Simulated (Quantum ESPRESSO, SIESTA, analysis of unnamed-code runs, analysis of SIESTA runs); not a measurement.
# V_S in K2S (Fm-3m): how far do the levels depend on the basis and the mesh? (SIESTA), part 2 of 2

Question: at which Fermi levels does V_S in K2S (Fm-3m) change its charge, and how much of the answer depends on the basis and the mesh? The model is a cell of 54 host atoms with 1 S taken out.

SIESTA 5.4.2; SIESTA numerical-orbital DFT, PBEsol, DZP basis, PseudoDojo 0.4.1 potentials converted to PSML; charged supercells in a uniform background, point-charge correction with alignment at far sites.

So far. Step 3 (Relaxing each charge state): Against the host's sites the lattice moves most at charge +1 (0.24 Å); the smallest move among the states is 0.12 Å. Step 4 (Corrections and levels): So at this level: (+1/0) at 1.36 eV (1.68 without the correction) and (0/−1) at 2.84 eV (2.69 without the correction), in a gap of 2.10 eV. (0/−1) lies outside the gap, so the charge beyond is not the lowest at any Fermi level in the gap, within the error of the correction.

## Step 5: SIESTA, PBEsol, DZP, mesh 300 Ry, energy shift 0.02 Ry, with orbitals at the vacancy, k = ¼

The orbitals' energy shift goes from 0.005 to 0.02 Ry on the same structures. A larger shift confines the orbitals more: the run is cheaper, and the tails that carry anions and vacancy electrons are cut.

Contents of defect.fdf:

```
SystemName                      K36S17
SystemLabel                     defect
NumberOfSpecies                 3
NumberOfAtoms                   54
%block ChemicalSpeciesLabel
  1   19 K
  2   16 S
  3  -16 S_ghost
%endblock ChemicalSpeciesLabel
LatticeConstant                 1.0 Ang
%block LatticeVectors
     0.000000000     7.413878000     7.413878000
    11.120817000     0.000000000    11.120817000
    11.120817000    11.120817000     0.000000000
%endblock LatticeVectors
AtomicCoordinatesFormat         Fractional
%block AtomicCoordinatesAndAtomicSpecies
     0.375404276     0.249985096     0.250242720  1
     0.123813947     0.082415033     0.083827519  1
     0.000165298    -0.000111458    -0.000004811  2
[... 1 atom line left out ...]
     0.125293605     0.082726791     0.416325572  1
[... 8 atom lines left out ...]
     0.124283877     0.417974012     0.416091417  1
[... 3 atom lines left out ...]
     0.000793579     0.332999050     0.666524636  2
[... 13 atom lines left out ...]
     0.626102089     0.082866798     0.416092586  1
[... 3 atom lines left out ...]
     0.500305710    -0.000470964     0.666563302  2
[... 8 atom lines left out ...]
     0.875087033     0.916464276     0.250072499  1
[... 8 atom lines left out ...]
     0.500000000     0.333333333     0.666666667  3
%endblock AtomicCoordinatesAndAtomicSpecies
%block kgrid.MonkhorstPack
    1   0   0  0.25
    0   1   0  0.25
    0   0   1  0.25
%endblock kgrid.MonkhorstPack
XC.Functional                   GGA
XC.Authors                      PBEsol
PAO.BasisSize                   DZP
PAO.EnergyShift                 0.02 Ry
Mesh.Cutoff                     300 Ry
NetCharge                       -1.0
Spin                            polarized
%block DM.InitSpin
     7   0.200
    13   0.200
    17   0.200
    31   0.200
    41   0.200
%endblock DM.InitSpin
Spin.Fix                        true
Spin.Total                      1.0
OccupationFunction              FD
ElectronicTemperature           0.01 eV
MaxSCFIterations                150
SCF.MustConverge                true
SCF.Mixer.Method                Pulay
SCF.Mixer.Weight                0.1
SCF.Mixer.History               10
SCF.DM.Tolerance                1.0e-4
SCF.H.Tolerance                 1.0e-3 eV
WriteForces                     true
Charge.Mulliken                 end
SaveRho                         true
SaveElectrostaticPotential      true
Charge.Hirshfeld                end
Charge.Voronoi                  end
```

Command:

```bash
OMP_NUM_THREADS=1 siesta defect.fdf > defect.out
```

On the kept structures the largest force at this level is 0.15 eV/Å, so they are not at rest here, and a relaxation would lower the states by unlike amounts.

By state, in eV; the first energy still holds the atoms taken out or put in:

```csv
charge,moment (μB),"energy over the host, electrons at the valence top",point-charge term,potential shift at far sites,its spread,correction
−1,1,304.360,0.267,0.100,0.064,0.167
0,0,302.023,0.000,-,-,0.000
+1,1,300.593,0.267,0.026,0.013,0.293
```

Against the first level the gap goes from 2.10 to 1.73 eV, and the level that moves most, (0/−1), from 2.84 to 2.50 eV; counted from the conduction bottom it moves by 0.03 eV, so it follows the conduction band more closely, by this count alone (no common zero is set between the two levels of method).

## Step 6: SIESTA, PBEsol, DZP, mesh 300 Ry, energy shift 0.01 Ry, with orbitals at the vacancy, k = ¼

The orbitals' energy shift goes from 0.005 to 0.01 Ry on the same structures. A larger shift confines the orbitals more: the run is cheaper, and the tails that carry anions and vacancy electrons are cut.

Edit defect.fdf of step 5 so:

```diff
@@ -43,3 +43,3 @@
 PAO.BasisSize                   DZP
-PAO.EnergyShift                 0.02 Ry
+PAO.EnergyShift                 0.01 Ry
 Mesh.Cutoff                     300 Ry
```

On the kept structures the largest force at this level is 0.06 eV/Å, so they are close to rest here too.

By state, in eV; the first energy still holds the atoms taken out or put in:

```csv
charge,moment (μB),"energy over the host, electrons at the valence top",point-charge term,potential shift at far sites,its spread,correction
−1,1,305.402,0.267,0.110,0.064,0.157
0,0,302.782,0.000,-,-,0.000
+1,1,301.159,0.267,0.043,0.014,0.310
```

Against the first level the gap goes from 2.10 to 2.03 eV, and the level that moves most, (0/−1), from 2.84 to 2.78 eV.

## Step 7: SIESTA, PBEsol, DZP, mesh 300 Ry, energy shift 0.002 Ry, with orbitals at the vacancy, k = ¼

The orbitals' energy shift goes from 0.005 to 0.002 Ry on the same structures. A smaller shift lets the orbitals reach further, at a higher cost; if the levels stay, the first range was enough.

Edit defect.fdf of step 6 so:

```diff
@@ -43,3 +43,3 @@
 PAO.BasisSize                   DZP
-PAO.EnergyShift                 0.01 Ry
+PAO.EnergyShift                 0.002 Ry
 Mesh.Cutoff                     300 Ry
```

On the kept structures the largest force at this level is 0.05 eV/Å, so they are close to rest here too.

By state, in eV; the first energy still holds the atoms taken out or put in:

```csv
charge,moment (μB),"energy over the host, electrons at the valence top",point-charge term,potential shift at far sites,its spread,correction
−1,1,305.896,0.267,0.122,0.064,0.145
0,0,303.207,0.000,-,-,0.000
+1,1,301.515,0.267,0.056,0.014,0.323
```

Against the first level the gap goes from 2.10 to 2.10 eV, and the level that moves most, (+1/0), from 1.36 to 1.37 eV.

## Step 8: SIESTA, PBEsol, SZP, mesh 300 Ry, energy shift 0.005 Ry, with orbitals at the vacancy, k = ¼

The basis is cut down to SZP on the same structures. It is cheaper, and shows which numbers a minimal description loses first.

Edit defect.fdf of step 7 so:

```diff
@@ -42,4 +42,4 @@
 XC.Authors                      PBEsol
-PAO.BasisSize                   DZP
-PAO.EnergyShift                 0.002 Ry
+PAO.BasisSize                   SZP
+PAO.EnergyShift                 0.005 Ry
 Mesh.Cutoff                     300 Ry
```

On the kept structures the largest force at this level is 0.09 eV/Å, so they are close to rest here too.

By state, in eV; the first energy still holds the atoms taken out or put in:

```csv
charge,moment (μB),"energy over the host, electrons at the valence top",point-charge term,potential shift at far sites,its spread,correction
−1,1,305.362,0.267,0.105,0.059,0.162
0,0,302.830,0.000,-,-,0.000
+1,1,301.449,0.267,0.036,0.013,0.303
```

Against the first level the gap goes from 2.10 to 1.93 eV, and the level that moves most, (+1/0), from 1.36 to 1.08 eV; counted from the conduction bottom it moves by 0.11 eV, so it follows the conduction band more closely, by this count alone (no common zero is set between the two levels of method). At charge −1, 24 % of the majority spin lies within 4 Å of the centre, against 22 % for an even spread, which points to a carrier spread as in a band; the levels next to it are then no levels of a bound state.

## Step 9: SIESTA, PBEsol, TZP, mesh 300 Ry, energy shift 0.005 Ry, with orbitals at the vacancy, k = ¼

The basis is enlarged to TZP on the same structures. If the levels stay put, the first basis was large enough for them.

Edit defect.fdf of step 8 so:

```diff
@@ -42,3 +42,3 @@
 XC.Authors                      PBEsol
-PAO.BasisSize                   SZP
+PAO.BasisSize                   TZP
 PAO.EnergyShift                 0.005 Ry
```

On the kept structures the largest force at this level is 0.06 eV/Å, so they are close to rest here too.

By state, in eV; the first energy still holds the atoms taken out or put in:

```
charge  moment (μB)  energy over the host, electrons at the valence top  point-charge term  potential shift at far sites  its spread  correction
    −1            1                                             305.733              0.267                         0.115       0.065       0.152
     0            0                                             303.072              0.000                             -           -       0.000
    +1            1                                             301.383              0.267                         0.050       0.014       0.317
```

Against the first level the gap goes from 2.10 to 2.07 eV, and the level that moves most, (0/−1), from 2.84 to 2.81 eV.

## Step 10: SIESTA, PBEsol, DZP, mesh 300 Ry, energy shift 0.005 Ry, without orbitals at the vacancy, k = ¼

Basis functions at the vacant site are taken away. Electrons trapped in a vacancy have no atom to sit on, so a basis that only follows atoms may describe them poorly.

Contents of defect.fdf:

```
SystemName                      K36S17
SystemLabel                     defect
NumberOfSpecies                 2
NumberOfAtoms                   53
%block ChemicalSpeciesLabel
  1   19 K
  2   16 S
%endblock ChemicalSpeciesLabel
LatticeConstant                 1.0 Ang
%block LatticeVectors
     0.000000000     7.413878000     7.413878000
    11.120817000     0.000000000    11.120817000
    11.120817000    11.120817000     0.000000000
%endblock LatticeVectors
AtomicCoordinatesFormat         Fractional
%block AtomicCoordinatesAndAtomicSpecies
     0.375404276     0.249985096     0.250242720  1
     0.123813947     0.082415033     0.083827519  1
[... 1 atom line left out ...]
     0.372311225     0.247649071     0.579860544  1
[... 8 atom lines left out ...]
     0.371922225     0.590767027     0.580510137  1
[... 3 atom lines left out ...]
     0.114897561     0.418455272     0.752244237  1
[... 13 atom lines left out ...]
     0.886536911     0.246926957     0.581401304  1
[... 3 atom lines left out ...]
     0.627623762     0.075170017     0.753614056  1
[... 8 atom lines left out ...]
     0.629442985     0.418880870     0.752898506  1
[... 8 atom lines left out ...]
     0.499598186     0.666646344     0.666719900  2
%endblock AtomicCoordinatesAndAtomicSpecies
%block kgrid.MonkhorstPack
    1   0   0  0.25
    0   1   0  0.25
    0   0   1  0.25
%endblock kgrid.MonkhorstPack
XC.Functional                   GGA
XC.Authors                      PBEsol
PAO.BasisSize                   DZP
PAO.EnergyShift                 0.005 Ry
Mesh.Cutoff                     300 Ry
NetCharge                       -1.0
Spin                            polarized
%block DM.InitSpin
     7   0.200
    13   0.200
    17   0.200
    31   0.200
    41   0.200
%endblock DM.InitSpin
Spin.Fix                        true
Spin.Total                      1.0
OccupationFunction              FD
ElectronicTemperature           0.01 eV
MaxSCFIterations                150
SCF.MustConverge                true
SCF.Mixer.Method                Pulay
SCF.Mixer.Weight                0.1
SCF.Mixer.History               10
SCF.DM.Tolerance                1.0e-4
SCF.H.Tolerance                 1.0e-3 eV
WriteForces                     true
Charge.Mulliken                 end
SaveRho                         true
SaveElectrostaticPotential      true
Charge.Hirshfeld                end
Charge.Voronoi                  end
```

On the kept structures the largest force at this level is 0.07 eV/Å, so they are close to rest here too.

By state, in eV; the first energy still holds the atoms taken out or put in:

```
charge  moment (μB)  energy over the host, electrons at the valence top  point-charge term  potential shift at far sites  its spread  correction
    −1            1                                             305.876              0.267                         0.118       0.063       0.149
     0            0                                             303.181              0.000                             -           -       0.000
    +1            1                                             301.509              0.267                         0.054       0.014       0.321
```

Against the first level the gap goes from 2.10 to 2.10 eV, and the level that moves most, (+1/0), from 1.36 to 1.35 eV.

## Step 11: SIESTA, PBEsol, DZP, mesh 180 Ry, energy shift 0.005 Ry, with orbitals at the vacancy, k = ¼

The real-space mesh goes from 300 to 180 Ry on the same structures. Too coarse a mesh makes energies depend on where atoms sit against the grid.

Contents of defect.fdf:

```
SystemName                      K36S17
SystemLabel                     defect
NumberOfSpecies                 3
NumberOfAtoms                   54
%block ChemicalSpeciesLabel
  1   19 K
  2   16 S
  3  -16 S_ghost
%endblock ChemicalSpeciesLabel
LatticeConstant                 1.0 Ang
%block LatticeVectors
     0.000000000     7.413878000     7.413878000
    11.120817000     0.000000000    11.120817000
    11.120817000    11.120817000     0.000000000
%endblock LatticeVectors
AtomicCoordinatesFormat         Fractional
%block AtomicCoordinatesAndAtomicSpecies
     0.375404276     0.249985096     0.250242720  1
     0.123813947     0.082415033     0.083827519  1
     0.000165298    -0.000111458    -0.000004811  2
[... 1 atom line left out ...]
     0.125293605     0.082726791     0.416325572  1
[... 8 atom lines left out ...]
     0.124283877     0.417974012     0.416091417  1
[... 3 atom lines left out ...]
     0.000793579     0.332999050     0.666524636  2
[... 13 atom lines left out ...]
     0.626102089     0.082866798     0.416092586  1
[... 3 atom lines left out ...]
     0.500305710    -0.000470964     0.666563302  2
[... 8 atom lines left out ...]
     0.875087033     0.916464276     0.250072499  1
[... 8 atom lines left out ...]
     0.500000000     0.333333333     0.666666667  3
%endblock AtomicCoordinatesAndAtomicSpecies
%block kgrid.MonkhorstPack
    1   0   0  0.25
    0   1   0  0.25
    0   0   1  0.25
%endblock kgrid.MonkhorstPack
XC.Functional                   GGA
XC.Authors                      PBEsol
PAO.BasisSize                   DZP
PAO.EnergyShift                 0.005 Ry
Mesh.Cutoff                     180 Ry
NetCharge                       -1.0
Spin                            polarized
%block DM.InitSpin
     7   0.200
    13   0.200
    17   0.200
    31   0.200
    41   0.200
%endblock DM.InitSpin
Spin.Fix                        true
Spin.Total                      1.0
OccupationFunction              FD
ElectronicTemperature           0.01 eV
MaxSCFIterations                150
SCF.MustConverge                true
SCF.Mixer.Method                Pulay
SCF.Mixer.Weight                0.1
SCF.Mixer.History               10
SCF.DM.Tolerance                1.0e-4
SCF.H.Tolerance                 1.0e-3 eV
WriteForces                     true
Charge.Mulliken                 end
SaveRho                         true
SaveElectrostaticPotential      true
Charge.Hirshfeld                end
Charge.Voronoi                  end
```

On the kept structures the largest force at this level is 0.05 eV/Å, so they are close to rest here too.

By state, in eV; the first energy still holds the atoms taken out or put in:

```csv
charge,moment (μB),"energy over the host, electrons at the valence top",point-charge term,potential shift at far sites,its spread,correction
−1,1,305.777,0.267,0.116,0.063,0.150
0,0,303.086,0.000,-,-,0.000
+1,1,301.409,0.267,0.051,0.014,0.318
```

Against the first level the gap goes from 2.10 to 2.10 eV, and the level that moves most, (+1/0), from 1.36 to 1.36 eV.

## Step 12: Side by side

Gap and levels in eV, each above its own valence top; later rows of the first program name only what differs from the first row:

```
                                                                             level of method   gap  (+1/0)  (0/−1)           runs
SIESTA, PBEsol, DZP, mesh 300 Ry, energy shift 0.005 Ry, with orbitals at the vacancy, k = ¼  2.10    1.36    2.84    relaxations
                                                                SIESTA, energy shift 0.02 Ry  1.73    1.14    2.50  single points
                                                                SIESTA, energy shift 0.01 Ry  2.03    1.31    2.78  single points
                                                               SIESTA, energy shift 0.002 Ry  2.10    1.37    2.83  single points
                                                                                 SIESTA, SZP  1.93    1.08    2.69  single points
                                                                                 SIESTA, TZP  2.07    1.37    2.81  single points
                                                     SIESTA, without orbitals at the vacancy  2.10    1.35    2.84  single points
                                                                         SIESTA, mesh 180 Ry  2.10    1.36    2.84  single points
```

Values below zero or above the gap of their row lie outside the gap.

Formation energies in eV with the Fermi level at the valence top and the elements as references, each run at its own level:

```
                                                                             level of method    +1     0    −1
SIESTA, PBEsol, DZP, mesh 300 Ry, energy shift 0.005 Ry, with orbitals at the vacancy, k = ¼  2.30  3.65  6.50
                                                                SIESTA, energy shift 0.01 Ry  2.24  3.55  6.33
                                                               SIESTA, energy shift 0.002 Ry  2.31  3.68  6.51
                                                                                 SIESTA, SZP  2.70  3.78  6.47
                                                                                 SIESTA, TZP  2.22  3.59  6.40
                                                     SIESTA, without orbitals at the vacancy  2.40  3.75  6.59
                                                                         SIESTA, mesh 180 Ry  2.29  3.65  6.49
```

## Step 13: Summary of results

| Quantity | Value |
| --- | --- |
| gap of the host (SIESTA, PBEsol) | 2.10 eV |
| largest shift of a level that keeps clear of the band edges, SIESTA, energy shift 0.02 Ry | 0.22 eV |
| largest shift of a level that keeps clear of the band edges, SIESTA, energy shift 0.01 Ry | 0.04 eV |
| largest shift of a level that keeps clear of the band edges, SIESTA, energy shift 0.002 Ry | 0.01 eV |
| largest shift of a level that keeps clear of the band edges, SIESTA, SZP | 0.28 eV |
| largest shift of a level that keeps clear of the band edges, SIESTA, TZP | 0.01 eV |
| largest shift of a level that keeps clear of the band edges, SIESTA, without orbitals at the vacancy | 0.01 eV |
| largest shift of a level that keeps clear of the band edges, SIESTA, mesh 180 Ry | 0.00 eV |
| level (plus 1/0), SIESTA, PBEsol, DZP, mesh 300 Ry, energy shift 0.005 Ry, with orbitals at the vacancy, k = ¼ | 1.36 eV above the valence top |

**Reading.** At the level trusted most (SIESTA, PBEsol, DZP, mesh 300 Ry, energy shift 0.005 Ry, with orbitals at the vacancy, k = ¼) the charge changes at 1.36 eV (+1/0) above the valence top, in a gap of 2.10 eV. As the energy shift falls from 0.01 to 0.002 Ry, the formation energy at charge +1 goes 2.24, 2.30, 2.31 eV; the last step changes it by 0.01 eV. The levels that keep clear of the band edges move by at most 0.22 eV (energy shift 0.02 Ry), 0.04 eV (energy shift 0.01 Ry), 0.01 eV (energy shift 0.002 Ry), 0.28 eV (SZP), 0.01 eV (TZP), 0.01 eV (without orbitals at the vacancy) and 0.00 eV (mesh 180 Ry). Of the charges placed (−1, 0 and +1), the lowest changes at 1.36 eV (+1/0) above the valence top, in a gap of 2.10 eV. (0/−1) reaches a band edge before or after the correction; the carrier may then sit in a band, where the point-charge correction doesn't apply and the value depends on how these k-points fill the band, which is not corrected here. Run too, but set aside: Quantum ESPRESSO, plane waves, PBEsol, k = ¼ (fewer than two charges were obtained). No levels were formed for SIESTA numerical-orbital DFT, PBEsol, TZDP basis, PseudoDojo 0.4.1 potentials converted to PSML (a run was refused). The formation energy turns negative for some Fermi levels (K-rich), which would push the Fermi level away from there. Only the charges −1, 0 and +1 were placed; others may be stable too. SIESTA's default basis gives K no d functions, which their compounds' conduction bands and lattices need. Limits: one k-point off the zone centre stands for the whole zone; PBEsol makes the gap too small and tends to spread out bound carriers.

[Logs are printed without paths, hosts, clocks, repeated set-up lines and the standing remarks that a program may print on its own settings, such as how far it seeks lower states.]

[Hosts, paths, dates, database ids (printed as entryN), source tags and the programs' standing remarks are cut or masked in the printed files.]

[For some hosts the program warned that the k-mesh of the response run may be too coarse for force constants and the static dielectric constant; such warnings are not shown here.]

[Charge tables in the logs are Mulliken or Hirshfeld populations, whose sizes and signs can differ; where basis functions stand at a vacancy, SIESTA counts their charge against the missing atom's valence.]

[In relaxation paths of CP2K, step 0 can be the structure after the first move, since the trajectory file begins there, and the last row can be the final structure solved once more.]

[This study's Quantum ESPRESSO runs used version 7.5.]
